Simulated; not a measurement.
# Al_Hf in HfO2 (P2_1/c), charge +1, part 2 of 2

Wanted: the geometry of Al_Hf at charge +1 in HfO2 (P2_1/c), and the states that it brings. We take a cell of 96 host atoms with 1 Hf taken out and 1 Al put in.

Plane-wave PAW DFT, r2SCAN; relaxation and single points of a defect supercell at fixed charge in a uniform background.

So far: Starting point; Relaxing the atoms, r2SCAN.

## Step 3: Levels and charges at this geometry

Level of this step: plane-wave PAW DFT, r2SCAN; single point of a charged defect supercell on the structure relaxed with r2SCAN; PAW set soft_1.

The relaxed structure is kept and the sampling changed to a 2×2×2 shifted mesh. This run also reports how far each state near the gap is spread.

The sampling is now a 2×2×2 shifted mesh.

File qp1.point/input.yaml:

```yaml
crystal:
  checkpoint: "../qp1.relax.run"
  host: checkpoint
total_charge: 1
basis:
  ecutwfc: 500
  xc_grid: 2
hamiltonian:
  xc: r2scan
  pseudopotentials: { kind: paw, paw: { folder: soft_1 } }
kpoints:
  mp_grid: { grid: [2, 2, 2], shift: [0.5, 0.5, 0.5] }
scf:
  occupations: { method: fermi_dirac, width: 0.01 }
  max_iter: 80
output:
  forces: true
  eigenvalues: true
  charged_corrections:
    epsilon: [[5.04, 0.0, 0.14], [0.0, 5.07, 0.0], [0.14, 0.0, 4.75]]
    static_epsilon: [[20.65, 0.0, 1.35], [0.0, 18.84, 0.0], [1.35, 0.0, 15.26]]
    defect_position: [0.638089, 0.520914, 0.604131]
  eigenstates: { localisation: true }
  populations: true
  band_densities: [{ bands: [v1, v1] }, { bands: [c1, c1] }]
  write_density: true
  write_potential: true
  volumetric_format: npy
checkpoint:
  read: "../qp1.relax.run"
  write: "../qp1.point.run"
  compress: false
  write_wavefunctions: false
  write_every: 100000
```

Started as:

```sh
> dft run input.yaml --threads 5 --pin off --max-ram 37683MiB --backend cuda --events-out ev --progress --plain --runs-dir out
```

Numbers of over 12 decimals in the logs are rounded to 6 here.

What it wrote:

```text
[...]
crystal.checkpoint: the structure is that of <dir>, a `relax` run, at its step 8: its result, under r2scan at a charge of 1 e; 96 atoms read, 0 with a starting moment; crystal.structure_sha256 for this input is
[...]
GPU FFT provider: cuFFT
GPU libraries: cuBLAS 13.8.2, cuFFT 12.4.0, cuSOLVER 12.3.4
Crystal: 96 atoms, lattice volume = 1107.655 Å³
Basis set: ecut = 500 eV, 28081 PW (Γ), exchange–correlation on 150×160×160 points (8 copies of the dense FFT grid, shifted against one another)
Bands: 716, of which v1, the nominal top of the filled ones, is band 596 counted from 1 (595 counted from 0)
Symmetry: 1 space group operations
[...]
k-points: 4 of 8 (time reversal used)
[...]
Stability of the state it starts from, as read at its close in the unpolarized treatment: not read negative (Ritz values of 1 − χ₀K, real part plus size of imaginary part, from 1.0 to 1.8, by its mixing steps under no symmetry)
[...]
GPU buffer pool allocated for 480000 grid points (all kernels)
[...]
SCF iter  17: F=-524882.379874 eV  HF=-524882.379874 eV  |F-HF|=8.45e-8  |Δ(HF+E_count)|=   4.69e-8  Δρ=2.58e-6  dr2=9.71e-8  dr2_τ=1.97e-9  ethr=8.39e-12  ⟨swp⟩=6.0  Hψ=18814  notcnv=0
SCF 1 converged in 17 iterations: F = -524882.379874 eV  dr2 = 9.71e-8
[...]
SCF converged after 17 iterations
Free energy (F): -524882.379874 eV
[...]
Internal energy: -524882.360278 eV  (E = F + TS)
E sigma→0 (E₀):  -524882.370076 eV
Entropy (-TS):   -0.019597 eV (-0.204 meV/atom)
Fermi energy:    12.200739 eV
[...]
--- Forces (eV/Å), atoms counted from 1 ---
  atom   1  Hf     0.02456136    -0.02668567    -0.00941234
  atom   2  Hf    -0.01324966     0.00516594    -0.02423475
  [... 19 atoms left out ...]
  atom  22  O     -0.01295193    -0.00617363     0.00593353
  [... 30 atoms left out ...]
  atom  53  O      0.00357362     0.01511164    -0.00792462
  [... 14 atoms left out ...]
  atom  68  O      0.01384170    -0.01563607     0.00016738
  [... 4 atoms left out ...]
  atom  73  Hf     0.00709843    -0.01045150     0.00093338
  [... 10 atoms left out ...]
  atom  84  O      0.01901243     0.01424687     0.00664101
  [... 3 atoms left out ...]
  atom  88  Al     0.00375034    -0.00064999     0.00536553
  [... 1 atom left out ...]
  atom  90  O     -0.00906364    -0.00789535    -0.01178724
  atom  91  O      0.00115423    -0.01983884     0.02577908
  [... 1 atom left out ...]
  atom  93  O      0.03447171    -0.00455482    -0.00110177
  [... 3 atoms left out ...]
  max |Σ_I F_I| component: 1.25e-3 eV/Å
[...]
F Makov-Payne    = n/a  (the rows are of the electrons' constant alone; dft place-levels tells what screens the charge)
[...]
--- Band table (eV) ---
[...]
[... further k-points left out ...]
--- Löwdin populations: 96 sites ---
  site symbol       q [e]
     0     Hf     24.4800
     1     Hf     24.4763
  [... 19 atoms left out ...]
    21      O      6.6916
  [... 30 atoms left out ...]
    52      O      6.7218
  [... 14 atoms left out ...]
    67      O      6.7466
  [... 4 atoms left out ...]
    72     Hf     24.4647
  [... 10 atoms left out ...]
    83      O      6.6863
  [... 3 atoms left out ...]
    87     Al      1.7635
  [... 1 atom left out ...]
    89      O      6.6474
    90      O      6.7481
  [... 1 atom left out ...]
    92      O      6.6838
  [... 3 atoms left out ...]
  spilling = 0.002722 (of n_electrons = 1192.000000)
--- Band densities, each state counted as filled ---
  window                                       electrons  max residual (eV)  cut levels
  bands: [v1, v1]                               2.000000             5.4e-9           0
  bands: [c1, c1]                               2.000000             3.4e-8           0
```

Wall time 19 s (1 × NVIDIA H100 80GB HBM3 with 5 threads of AMD EPYC 7R13 (Zen 3), shared host); peak memory 3.9 GiB.

Under r2SCAN at a 2×2×2 shifted mesh the largest force component on this structure is 0.06 eV/Å.

States next to the filling edge at the first k-point, on the run's own zero (eigenstates.tsv). The participation number counts the atoms that a state is spread over, of 96; bands count from 0.

| spin | band | energy (eV) | occupation | participation | largest share on | share |
| --- | --- | --- | --- | --- | --- | --- |
| both | 590 | 11.828 | 2.00 | 43.3 | O21 | 0.06 |
| both | 591 | 11.865 | 2.00 | 36.7 | O93 | 0.08 |
| both | 592 | 11.911 | 2.00 | 53.3 | O91 | 0.04 |
| both | 593 | 11.946 | 2.00 | 42.8 | O21 | 0.06 |
| both | 594 | 12.064 | 2.00 | 12.1 | O90 | 0.25 |
| both | 595 | 12.171 | 1.91 | 32.9 | O93 | 0.07 |
| both | 596 | 12.223 | 0.20 | 32.0 | O93 | 0.09 |
| both | 597 | 17.091 | 0.00 | 58.5 | Hf50 | 0.04 |
| both | 598 | 17.163 | 0.00 | 60.3 | Hf13 | 0.03 |
| both | 599 | 17.282 | 0.00 | 66.0 | Hf4 | 0.03 |
| both | 600 | 17.427 | 0.00 | 64.0 | Hf52 | 0.03 |

Valence electrons by atom (Löwdin), nearest atoms first, with the excess over far atoms of the same element, which can also hold differences between inequivalent host sites (the log counts sites from 0):

```csv
atom,distance from the centre (Å),electrons,excess
Al88,0.26,1.763,-
O93,1.85,6.684,-0.009
O68,1.94,6.747,0.054
O91,1.97,6.748,0.056
O22,2.04,6.692,-0.001
O84,2.11,6.686,-0.006
O53,2.20,6.722,0.029
O90,2.57,6.647,-0.045
```

Valence density in the ab plane at fractional z = 0.604, through the centre, with atoms of Hf and O and Al within 0.45 Å of it. It is the smooth field of the valence electrons, not physical close to the nuclei.

Values in e/Å³, 13 rows by 16 columns, each cell a mean:
```
 2  2  6  1  0  0  0  2  2  2  5  1  0  0  1  3
 1  0  0  0  0  0  1  3  1  0  0  0  0  0  1  3
 0  0  0  0  1  6  5  1  0  0  0  0  1  7  3  0
 0  0  0  0  0  4  4  0  0  0  0  0  1  5  2  0
 1  0  0  0  0  0  0  0  1  1  0  0  0  0  0  0
 0  5 15  2  0  0  0  0  0  0  0  0  0  0  0  0
 1  8 25  3  0  0  0  1  1  0  0  0  0  0  0  1
 2  0  0  0  0  0  1  4  2  0  0  0  0  0  1  4
 0  0  0  0  0  2  2  1  0  0  0  0  1  3  2  1
 0  0  0  0  1 10  6  0  0  0  0  0  1  9  4  0
 1  0  0  0  0  1  0  0  1  0  0  0  0  1  0  0
 0  1  2  0  0  0  0  0  0  1  2  1  0  0  0  0
 0 10 33  4  0  0  0  0  0 10 34  5  0  0  0  0
```
Columns run along a (10.2 Å), rows up along b (10.4 Å). Atoms in or near the plane, at fractional coordinates: Hf at (0.36, 0.27), Hf at (0.14, 0.02), O at (0.47, 0.41), Hf at (0.37, 0.77), Hf at (0.14, 0.52), O at (0.47, 0.91), Hf at (0.86, 0.28), Hf at (0.64, 0.02), O at (0.97, 0.41), Hf at (0.86, 0.77), Al at (0.62, 0.51), O at (0.97, 0.91).

Electrostatic potential energy in the ab plane at fractional z = 0.604, through the centre, with atoms of Hf and O and Al within 0.45 Å of it. With pseudopotentials it is smooth inside the atoms' cores, unlike the true potential.

Ten even steps from '_' (-21 eV) to '@' (19 eV), each cell a mean:
```
****::______==##%%@@@@@@%%**++##==..____::++%%@@@@@@@@**==
..****====++##%%@@@@@@@@==____--##**====**%%%%@@@@@@##..__
::%%@@%%%%%%%%@@%%%%####==____++%%%%%%%%%%%%%%%%##%%**..__
%%@@@@@@@@@@@@%%##++--==******@@@@@@@@@@@@%%##++====++****
@@@@@@@@@@@@@@##==..____::**%%@@@@@@@@@@@@%%++..____::**%%
@@@@@@@@@@@@%%##--______..++%%@@@@@@@@@@@@##==________++%%
@@@@@@@@@@@@%%##++..____--**%%@@@@@@@@@@@@%%**::____::**%%
%%%%@@@@@@%%%%%%##**++++**%%@@%%%%@@@@@@@@@@%%**++++**%%%%
%%%%%%##**##%%%%%%%%%%%%@@@@@@##%%%%%%@@@@@@@@%%%%%%@@@@@@
%%##==::..--**%%@@@@@@@@@@@@@@%%##******%%@@@@@@@@@@@@@@@@
%%++....::__::**%%@@@@@@@@@@@@%%++++**++++%%@@@@@@@@@@@@@@
%%==__::==__..**%%@@@@@@@@@@@@##++##@@##==##@@@@@@@@@@@@@@
****::______==##%%@@@@@@%%++++##++++##++++%%@@@@@@@@@@**==
..****====++##%%%%@@@@@@==____==##**++**##%%@@@@@@@@##..__
::%%@@%%%%%%%%%%%%######++__..++@@@@%%%%@@@@%%######**..__
%%@@@@@@@@@@@@%%**==::==****##@@@@@@@@@@@@%%##==::::++****
@@@@@@@@@@@@%%##--______--##@@@@@@@@@@@@@@##==..____..++%%
@@@@@@@@@@@@%%**::______::**%%@@@@@@@@@@%%##==______..++%%
@@@@@@@@@@@@%%##++..__..==##%%@@@@@@@@@@@@%%**--....==##%%
##%%@@@@@@@@%%%%##**++**##%%%%##%%@@@@%%%%%%%%##****##%%@@
%%%%%%######%%%%%%%%%%%%@@@@%%##%%##**####%%%%%%%%@@@@@@@@
@@##++::..--**%%@@@@@@@@@@@@@@%%**--..::==##%%@@@@@@@@@@@@
%%++......__--##%%@@@@@@@@@@@@##--__....__==%%@@@@@@@@@@@@
%%==__::==__::**%%@@@@@@@@@@@@##::__--::__==##@@@@@@@@@@@@
```
Columns run along a (10.2 Å; values clipped at the 3rd and 97th percentile), rows up along b (10.4 Å). Atoms in or near the plane, at fractional coordinates: Hf at (0.36, 0.27), Hf at (0.14, 0.02), O at (0.47, 0.41), Hf at (0.37, 0.77), Hf at (0.14, 0.52), O at (0.47, 0.91), Hf at (0.86, 0.28), Hf at (0.64, 0.02), O at (0.97, 0.41), Hf at (0.86, 0.77), Al at (0.62, 0.51), O at (0.97, 0.91).

From the caveats of place-levels on the r2SCAN run of this state at a 2×2×2 shifted mesh, each cut to its opening words:

- charge +1: it parts from the run at its places by a charge that spreads by about 4.9 Å along one vector (1.8 Å or more is wide), by its potential at epsilon [[5.04, 0, [...]
- charge +1: its displacements don't fall off away from the defect: farther atoms stand 0.023 Å off the host's places

## Step 4: Results

- charge: +1
- total moment: none, the run has no spin polarisation
- energy over the lowest state of this charge, uncorrected: 0.18 eV
- energy gained in the first finished relaxation of this state as set up: 2.69 eV, from the randomly displaced start
- largest displacement from the ideal sites: 0.33 Å
- neighbours of Al88: O 1.86, O 1.94, O 1.97, O 2.04, O 2.05, O 2.07 Å
- move of Al88 off its site: 0.25 Å
- states at the filling edge: filled in part

At charge +1 the cell relaxes by 2.69 eV from its start (a figure that depends in part on that start) in its first finished relaxation; after the last one (r2SCAN) atoms stand up to 0.33 Å from the ideal sites. place-levels (r2SCAN) holds charge +1 at 2 μB (lowest) and 0 μB (0.17 eV over the lowest), and puts (+1/0) at 0.06 eV (no change of the lowest state) above the valence top, with a gap of 4.60 eV. Another run of this charge, with another spin or start, lies 0.18 eV lower under r2SCAN at a 2×2×2 shifted mesh, a margin that sampling or further relaxation can turn. The energy fell by 2.686 eV from the randomly displaced start; against the sites as typed, O90 ends farthest off, by 0.33 Å, once the mean shift is taken out. Under r2SCAN at a 2×2×2 shifted mesh, some levels at the filling edge are filled in part, under a smearing of 0.01 eV. What this leaves open: r2SCAN makes the gap too small and tends to spread out bound carriers; spin–orbit coupling, which can matter with heavy atoms, is left out.

[Logs are printed without paths, hosts, clocks, repeated set-up lines and the standing remarks that a program may print on its own settings, such as how far it seeks lower states.]

[Hosts, paths, dates, database ids (printed as entryN), source tags and the programs' standing remarks are cut or masked in the printed files.]

[A defect's name tells the site on which it was built; relaxed atoms can leave that site.]

[For some hosts the program warned that the k-mesh of the response run may be too coarse for force constants and the static dielectric constant; such warnings are not shown here.]
